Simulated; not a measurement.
An input for the program (B2O3 (Cmc2_1)):

```yaml
crystal:
  lattice:
    - [3.9086529575, -2.3092248122, 0.0]
    - [3.9086529575, 2.3092248122, 0.0]
    - [0.0, 0.0, 4.1334285]
  atoms:
    - { symbol: B, position: [0.32444873, 0.00555993, 0.43220547] }
    - { symbol: B, position: [0.67555127, 0.99444007, 0.93220547] }
    - { symbol: B, position: [0.00555993, 0.32444873, 0.93220547] }
    - { symbol: B, position: [0.99444007, 0.67555127, 0.43220547] }
    - { symbol: O, position: [0.24511893, 0.75488107, 0.49981437] }
    - { symbol: O, position: [0.75488107, 0.24511893, 0.99981437] }
    - { symbol: O, position: [0.66052302, 0.92112219, 0.58158635] }
    - { symbol: O, position: [0.33947698, 0.07887781, 0.08158635] }
    - { symbol: O, position: [0.92112219, 0.66052302, 0.08158635] }
    - { symbol: O, position: [0.07887781, 0.33947698, 0.58158635] }
kpoints:
  mp_grid: { grid: [6, 6, 6] }
hamiltonian:
  xc: lda
  pseudopotentials: { kind: paw, source: dft }
scf:
  occupations: { method: fixed }
gw:
  n_empty_bands: 169
  ecut_chi: 100
  qp_bands: [v3, c3]
  qp_kpoints: band_edges
  screening: { model: contour_deformation }
```

```sh
dft run input.yaml --threads 2 --pin off --max-ram 92160MiB --backend cuda --events-out ev --progress --plain --runs-dir out --devices 1 --max-vram 13GiB
```

**Question.** Estimate wall time and host memory on 1 × NVIDIA H100 80GB HBM3 (shared by 6 runs) with 2 threads of AMD EPYC 7R13 (Zen 3), shared host.

It took 2.3 min; on shared hardware allow 68 s to 4.5 min. Peak host memory was 2.2 GiB. The sizes that set the cost: 4821 plane waves a state, 52 irreducible k points, 193 bands summed, 163 plane waves in the screening and 8 SCF cycles.

The screening grows as filled bands × empty bands × pairs of k points, times the square of the screening basis for the matrix.

[Paths, hosts, dates, memory and timing lines, banners, echoed tables and standing remarks are left out of the program output.]

[Logs are printed without paths, hosts, clocks, repeated set-up lines and the standing remarks that a program may print on its own settings, such as how far it seeks lower states.]

[Runs of the session that timed out or met a known fault of the program may be left out.]

[Cells called generated may have been cut or substituted from an entry of the Crystallography Open Database or the Materials Project.]

[Hosts, paths, dates, database ids (printed as entryN), source tags and the programs' standing remarks are cut or masked in the printed files.]
